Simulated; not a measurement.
# Bands by layer and vacuum level of the (110) face of CSO (12-atom slab)

Aim: the bands that angle-resolved photoemission would see on the (110) face of CSO (12-atom slab), and the vacuum level.

Method: DFT, LDA, plane-wave PAW, default files, scalar-relativistic.

## 1. The starting structure

Symmetry: R3m, No. 160, trigonal system. The conventional cell has a = 6.588 Å, b = 6.588 Å, c = 6.071 Å, α = 90.00°, β = 90.00°, γ = 120.00°. S has 1 C at 1.56 Å nearest. O has 1 C at 1.18 Å nearest. C has 1 O at 1.18 Å and 1 S at 1.56 Å nearest. Farther neighbours and most contacts between anions are not listed.

## 2. The crystal that the slab is cut from

The crystal itself, as given and without relaxation, is the reference for what the surface changes.

input.yaml

```yaml
crystal:
  lattice:
    - [3.2939890256, 1.9017854506, 2.0235195782]
    - [-3.2939890256, 1.9017854506, 2.0235195782]
    - [0.0, -3.8035709013, 2.0235195782]
  atoms:
    - { symbol: S, position: [0.541004, 0.541004, 0.541004] }
    - { symbol: O, position: [0.991493, 0.991493, 0.991493] }
    - { symbol: C, position: [0.797703, 0.797703, 0.797703] }
kpoints:
  mp_grid: { grid: [8, 8, 8] }
scf:
  occupations: { method: fermi_dirac, width: 0.02 }
  n_extra_bands: 12
hamiltonian:
  xc: lda
  pseudopotentials: { kind: paw }
output:
  forces: true
  stress: true
  efg: { contact_densities: true }
  dos:
    projected: true
    de: 0.05
    e_range: [-30, 12]
    nscf_kmesh: { grid: [10, 10, 10] }
```

Run with:

```bash
$ dft run input.yaml --threads 4 --pin off --max-ram 8192MiB --backend cpu --events-out ev --progress --plain --runs-dir out
```

Numbers of over 12 decimals in the logs are rounded to 6 here.

What it wrote:

```text
scf.n_extra_bands = 12 over 8 filled bands (N_el = 16.0): the run solves 20 bands
Engine: dft, x86_64-unknown-linux-gnu
Pseudopotentials: kind: paw
Pseudopotential: S, paw, valence charge 6, recommended cutoff 420 eV (normal), S.paw
Pseudopotential: O, paw, valence charge 6, recommended cutoff 420 eV (normal), O.paw
Pseudopotential: C, paw, valence charge 4, recommended cutoff 420 eV (normal), C.paw
Functional definition: SPW92
  exchange = slater_x
  correlation = pw_c
Crystal: 3 atoms, lattice volume = 76.058 Å³
Basis set: ecut = 420 eV, 1453 PW (Γ)
Bands: 20, of which v1, the nominal top of the filled ones, is band 8 counted from 1 (7 counted from 0)
Symmetry: 6 space group operations
Space group: R3m (ITA 160), of the structure as read, at distance tolerance 4.2e-5 Å
k-points: 65 of 512 (time reversal used)
Non-local potential: S, projectors of the file, l = 0: 2, l = 1: 2, l = 2: 2
Non-local potential: O, projectors of the file, l = 0: 2, l = 1: 2, l = 2: 1
Non-local potential: C, projectors of the file, l = 0: 2, l = 1: 2, l = 2: 1
PAW form: soft (Blöchl's): semilocal exchange-correlation on the pseudo side does not see the compensation charge
PAW frozen core: S, regenerated for the run's functional, and the local potential with it (the file was generated under x = pbe(κ = 0.804, μ = 0.219515), c = pbe(β = 0.066725))
PAW frozen core: O, regenerated for the run's functional, and the local potential with it (the file was generated under x = pbe(κ = 0.804, μ = 0.219515), c = pbe(β = 0.066725))
PAW frozen core: C, regenerated for the run's functional, and the local potential with it (the file was generated under x = pbe(κ = 0.804, μ = 0.219515), c = pbe(β = 0.066725))
PAW one-centre angular grid: S, 110 points (default); XC on 64 Gauss nodes
PAW one-centre angular grid: O, 110 points (default); XC on 64 Gauss nodes
PAW one-centre angular grid: C, 110 points (default); XC on 64 Gauss nodes
Initial density: superposition of atomic densities (neutral atoms: chi_scale 0, normalization atom), corrected by the library's trained network
Initial wavefunctions: pseudopotential atomic-orbital guess
Functional: x = slater, c = lda
SCF iter   1: F=—  HF=-1666.191460 eV  |F-HF|=—  |Δ(HF+E_count)|=         —  Δρ=6.72e-3  dr2=4.42e-2  ethr=1.77e-3  ⟨swp⟩=6.3  Hψ=8048  notcnv=0  defer=38
preconditioner: auto → none  [insulator: Δε(μ)=4.795 eV  Ē_g=15.801 eV  σ=0.020 eV  W_gap=1.00  n_scr=12 (ndim 8)  ℏωp=15.9 eV  f_vac=0.211  D(μ)=0.00/eV (n_scr^D=0)  ε∞_Penn≈2.0]
SCF iter   2: F=—  HF=-1666.191693 eV  |F-HF|=—  |Δ(HF+E_count)|=   2.33e-4  Δρ=5.92e-3  dr2=4.07e-2  ethr=2.76e-4  ⟨swp⟩=3.0  Hψ=2707  notcnv=0  defer=373
SCF iter   3: F=—  HF=-1666.183251 eV  |F-HF|=—  |Δ(HF+E_count)|=   8.44e-3  Δρ=2.04e-3  dr2=2.25e-3  ethr=2.55e-4  ⟨swp⟩=2.6  Hψ=1550  notcnv=0  defer=375
SCF iter   4: F=—  HF=-1666.183102 eV  |F-HF|=—  |Δ(HF+E_count)|=   1.49e-4  Δρ=1.09e-3  dr2=9.91e-4  ethr=1.40e-5  ⟨swp⟩=2.0  Hψ=1805  notcnv=0  defer=375
SCF iter   5: F=—  HF=-1666.182879 eV  |F-HF|=—  |Δ(HF+E_count)|=   2.24e-4  Δρ=2.22e-4  dr2=2.99e-5  ethr=6.19e-6  ⟨swp⟩=2.5  Hψ=1428  notcnv=0  defer=375
SCF iter   6: F=—  HF=-1666.182878 eV  |F-HF|=—  |Δ(HF+E_count)|=   7.75e-7  Δρ=5.22e-5  dr2=1.08e-6  ethr=1.87e-7  ⟨swp⟩=1.4  Hψ=1029  notcnv=0  defer=375
SCF iter   7: F=-1666.182878 eV  HF=-1666.182878 eV  |F-HF|=9.66e-10  |Δ(HF+E_count)|=   2.62e-7  Δρ=1.27e-5  dr2=5.84e-8  ethr=6.25e-10  ⟨swp⟩=8.9  Hψ=7181  notcnv=0
SCF 1 converged in 7 iterations: F = -1666.182878 eV  dr2 = 5.84e-8
  greatest PAW one-centre occupation: 0.879 electrons in one spin orbital (limit 2), on the O atom at site 1 (counted from 0), in its partial waves of l = 0
NSCF: frozen V_eff on 116 k-points
SCF converged after 7 iterations
Free energy (F): -1666.182878 eV
Harris-Foulkes:  -1666.182878 eV  (|F-HF|=9.66e-10)
Internal energy: -1666.182878 eV  (E = F + TS)
E sigma→0 (E₀):  -1666.182878 eV
Fermi energy:    0.419055 eV
--- Per-component energies (eV) ---
  E_band       = -138.968254
  E_kinetic    = 363.488560
  E_local      = -1042.660800  (includes V_loc(G=0)·N_el)
  E_nonlocal   = 109.497703
  E_hartree    = 356.648524
  E_xc         = -210.726999
  E_vxc        = -232.737918  (∫ρ·V_xc dr)
  E_paw        = -807.738177  (= ΣΔE_a)
  E_vpaw       = -49.852731  (= ΣTr[D̂ρ^β])
  E_aug_tail   = 0.002494  (compensation charges beyond the density's cutoff)
  E_ewald      = -435.007134
  E_core_change = 0.312952  (= ΣΔE_core)
  E_smearing   = -0.000000  (= −TS)
  E_closure    = -0.000000  (closes the sum)
  Σ components = -1666.182878   (vs F -1666.182878, Δ=0.00e0)
--- Forces (eV/Å), atoms counted from 1 ---
  atom   1  S      0.00000000    -0.00000000     0.13082021
  atom   2  O     -0.00000000     0.00000000    -1.43634861
  atom   3  C      0.00000000    -0.00000000     1.30578185
  max |Σ_I F_I| component: 2.53e-4 eV/Å
--- Stress (GPa, compression-positive) ---
       -0.890326       0.000000      -0.000000
        0.000000      -0.890326       0.000000
        0.000000       0.000000      -5.156331
  P = ⅓ Tr σ = -2.3123 GPa (-23.123 kbar)
--- PAW observables at the nuclei: V_zz in 10²¹ V/m², potentials from the cell's mean, atoms counted from 1 ---
  atom   1  S  V_zz =   +15.456613   η = 0.0000   by run symmetry: allowed
            electrostatic potential = -1625.301102 V   contact ρ = 19606.942119 e/Å³
  atom   2  O  V_zz =    +3.516880   η = 0.0000   by run symmetry: allowed
            electrostatic potential = -612.523607 V   contact ρ = 2127.318989 e/Å³
  atom   3  C  V_zz =    -3.327725   η = 0.0000   by run symmetry: allowed
            electrostatic potential = -404.326329 V   contact ρ = 853.043192 e/Å³
--- Band table (eV; the first three rows and the last of 65) ---
  k-point 0: bands = [... 4 lower, -6.1204, -5.9893, -2.1124, -2.1124, 2.8899, 2.8899, 3.3243, 6.5295, ... 8 higher]
  k-point 1: bands = [... 4 lower, -6.1226, -6.0360, -2.1618, -2.0924, 2.9087, 2.9155, 3.6239, 6.5131, ... 8 higher]
  k-point 2: bands = [... 4 lower, -6.1276, -6.1223, -2.2755, -2.0435, 2.9545, 3.0961, 4.2952, 6.4775, ... 8 higher]
  k-point 64: bands = [... 4 lower, -6.4625, -6.4625, -2.4790, -2.4790, 3.6509, 3.6509, 5.4816, 7.3002, ... 8 higher]
```

It took 4.4 s on 4 threads of Intel Xeon at 2.60GHz (Ice Lake), shared host; peak memory 0.51 GiB; 16 s of CPU time.

This step gave:

| Property | Result |
| --- | --- |
| free energy | -1666.1829 eV |
| Fermi energy | 0.4191 eV |
| symmetry operations | 6 |
| pressure | -2.312 GPa |
| gap on the k-mesh | 4.775 eV |
| zero of energy | valence-band maximum |
| share of occupied states in no projected shell | 0.01 of the occupied states in the window |

The DOS has structure finer than the step of the table below, so its rows give means over 1 eV, whole bins alone (the curve runs from -22.3 to 14.4 eV). Peaks (eV: height): total -20.8: 20, -13.2: 17.4, -4.2: 15.0, -0.1: 12.0; O 2p -6.2: 2.44, -4.5: 4.31, -4.2: 6.95, -0.2: 2.81; S 3p -4.1: 2.09, -0.1: 8.52, 5.0: 1.81, 8.4: 1.24; C 2p -13.2: 4.44, -4.5: 3.44, -4.2: 4.82, 5.0: 3.75; S 3s -13.2: 8.21, -4.1: 1.34.

The DOS by E, zero at the valence-band maximum; means over each step; values in states/eV/cell:

```
E (eV)   total     O 2p    S 3p     C 2p     S 3s     O 2s    C 2s
   -21    2.00    0.167  0.0139    0.304   0.0127     1.13   0.344
   -20       0        0       0        0        0        0       0
   -19       0        0       0        0        0        0       0
   -18       0        0       0        0        0        0       0
   -17       0        0       0        0        0        0       0
   -16       0        0       0        0        0        0       0
   -15       0        0       0        0        0        0       0
   -14       0        0       0        0        0        0       0
   -13    2.00  0.00801   0.118    0.510    0.944   0.0204   0.374
   -12       0        0       0        0        0        0       0
   -11       0        0       0        0        0        0       0
   -10       0        0       0        0        0        0       0
    -9       0        0       0        0        0        0       0
    -8       0        0       0        0        0        0       0
    -7       0        0       0        0        0        0       0
    -6    2.00     1.02   0.142   0.0131    0.239    0.417   0.146
    -5    1.36    0.507   0.268    0.406    0.119   0.0113  0.0248
    -4    4.64     1.93   0.768     1.34    0.405   0.0565  0.0679
    -3       0        0       0        0        0        0       0
    -2       0        0       0        0        0        0       0
    -1  0.0893   0.0218  0.0627  0.00411   2.3e-5   4.5e-5       0
     0    3.91    0.919    2.75    0.207  0.00202  0.00146  4.0e-4
     1       0        0       0        0        0        0       0
     2       0        0       0        0        0        0       0
     3       0        0       0        0        0        0       0
     4       0        0       0        0        0        0       0
     5    3.75    0.797   0.827     1.72   2.6e-4  0.00337  0.0143
     6   0.460   0.0645  0.0726    0.143  0.00373  0.00628  0.0417
     7    1.36   0.0447   0.278   0.0695   0.0508   0.0335   0.349
     8    1.65   0.0268   0.371   0.0880   0.0744   0.0106   0.241
     9    1.25  0.00989  0.0741   0.0655   0.0159  0.00813  0.0356
    10    2.34   0.0132  0.0281   0.0915  0.00780  0.00680  0.0328
    11    1.38   0.0105  0.0125   0.0309  0.00394  0.00548  0.0294
    12    1.43   0.0114  0.0116   0.0258  0.00390  0.00167  0.0131
    13    2.28   0.0398  0.0146   0.0419  0.00376   0.0131  0.0554
```

This run's widths, added to any smearing of the DOS itself: Gaussian 0.15 eV, Lorentzian 0.05 eV plus 0.05 an eV of depth. The intensity by binding energy, zero at the valence-band maximum; values in % of the maximum within 13 eV:

```
binding energy (eV)  40.8 eV  150 eV  1486.7 eV  8047.8 eV
                 -1    0.342   0.411      0.444      0.458
                  0     25.7    38.1       38.6       24.3
                  1    0.909    1.10       1.14       1.07
                  2    0.787   0.704      0.745       1.09
                  3     2.06    1.66       1.68       2.68
                  4     42.0    34.3       36.9       62.1
                  5     10.7    8.52       8.40       13.2
                  6     29.0    30.2       39.6       63.4
                  7     2.57    2.64       3.51       5.76
                  8    0.734   0.740       1.05       1.84
                  9    0.419   0.444      0.752       1.45
                 10    0.340   0.396      0.839       1.77
                 11    0.403   0.521       1.36       3.08
                 12    0.871    1.22       3.68       8.72
                 13     6.64    9.53       30.7       74.5
                 14     1.99    2.86       9.03       21.7
                 15    0.518   0.760       2.18       4.95
                 16    0.312   0.487       1.21       2.47
                 17    0.294   0.500       1.10       1.94
                 18    0.396   0.726       1.47       2.27
                 19    0.779    1.50       2.91       4.15
                 20     2.75    5.43       10.4       14.2
                 21     7.66    15.2       28.9       39.5
                 22     1.56    3.07       5.85       8.04
```

Maxima picked by a test of local sharpness, so broad peaks and shoulders can be missing; peaks within 0.45 eV of a curve's cut are left out. Valence peaks, by row:

```
photon energy (eV)  binding energy (eV)  height (% of the maximum within 13 eV)  main shell  its share (%)
              40.8                20.81                                   8.526        O 2s          37.15
              40.8                13.26                                   9.556        C 2p          50.27
              40.8                6.107                                   32.79        O 2p          83.76
              40.8                4.307                                     100        O 2p          69.78
              40.8                0.207                                   68.79        O 2p          70.88
               150                20.81                                   16.93        O 2s          74.56
               150                13.26                                   13.72        S 3s          51.62
               150                6.157                                    34.6        O 2p          51.73
               150                4.257                                   73.76        O 2p          61.98
               150                0.207                                     100        S 3p           66.2
              1487                20.81                                    32.2        O 2s          87.97
              1487                13.26                                   44.36        S 3s          83.52
              1487                6.157                                   46.25        O 2s          48.26
              1487                4.207                                   63.43        S 3s          45.92
              1487                0.207                                     100        S 3p          90.85
              8048                20.81                                    43.9        O 2s          89.61
              8048                13.26                                   107.6        S 3s          93.03
              8048                6.157                                    74.7        S 3s          50.48
              8048                4.207                                     100        S 3s           78.7
              8048                0.207                                   62.45        S 3p          94.11
```

Recipe: projected DOS times atomic cross section and asymmetry factor (unpolarised light, 45° from the beam), occupied states only, Fermi edge at 77 K, a Lorentzian width of 0.05 eV growing by 0.05 eV per eV of binding energy, and a resolution of 0.15 eV. Curves are cut 10 eV under the photon energy, above any shell that the free atom's threshold puts out of reach, or at the lower edge of the window: 22.4 eV at 40.8 eV, 22.4 eV at 150 eV, 22.4 eV at 1486.7 eV and 22.4 eV at 8047.8 eV. Matrix elements of the solid and inelastic losses aren't modelled, nor non-dipole terms, which matter above 3 keV.

How the area divides among the shells (%):

| shell | 40.8 eV | 150 eV | 1486.7 eV | 8047.8 eV |
| --- | --- | --- | --- | --- |
| S 3s | 2.8 | 8.7 | 33.1 | 57.8 |
| S 3p | 5.7 | 23.9 | 23.7 | 9.9 |
| O 2s | 5.0 | 18.3 | 29.7 | 26.7 |
| O 2p | 63.0 | 37.5 | 7.0 | 1.3 |
| C 2s | 4.1 | 6.1 | 5.8 | 4.2 |
| C 2p | 19.4 | 5.6 | 0.7 | 0.1 |

Cross sections used, in Mb an electron:

```csv
shell,40.8 eV,150 eV,1486.7 eV,8047.8 eV
S 3s,0.21,0.067,9.8e-4,1.5e-5
S 3p,0.14,0.071,2.5e-4,8.4e-7
O 2s,0.40,0.15,9.4e-4,7.3e-6
O 2p,1.6,0.098,6.3e-5,9.4e-8
C 2s,0.56,0.084,3.1e-4,2.0e-6
C 2p,0.84,0.024,9.8e-6,1.2e-8
```

[end of part 1 of 4]

[Logs are printed without paths, hosts, clocks, repeated set-up lines and the standing remarks that a program may print on its own settings, such as how far it seeks lower states.]

[Hosts, paths, dates, database ids (printed as entryN), source tags and the programs' standing remarks are cut or masked in the printed files.]

[Maps of the electrostatic potential energy from the program leave out the sawtooth potential of an applied field or a dipole correction, so their vacuum need not be flat; work functions include it.]
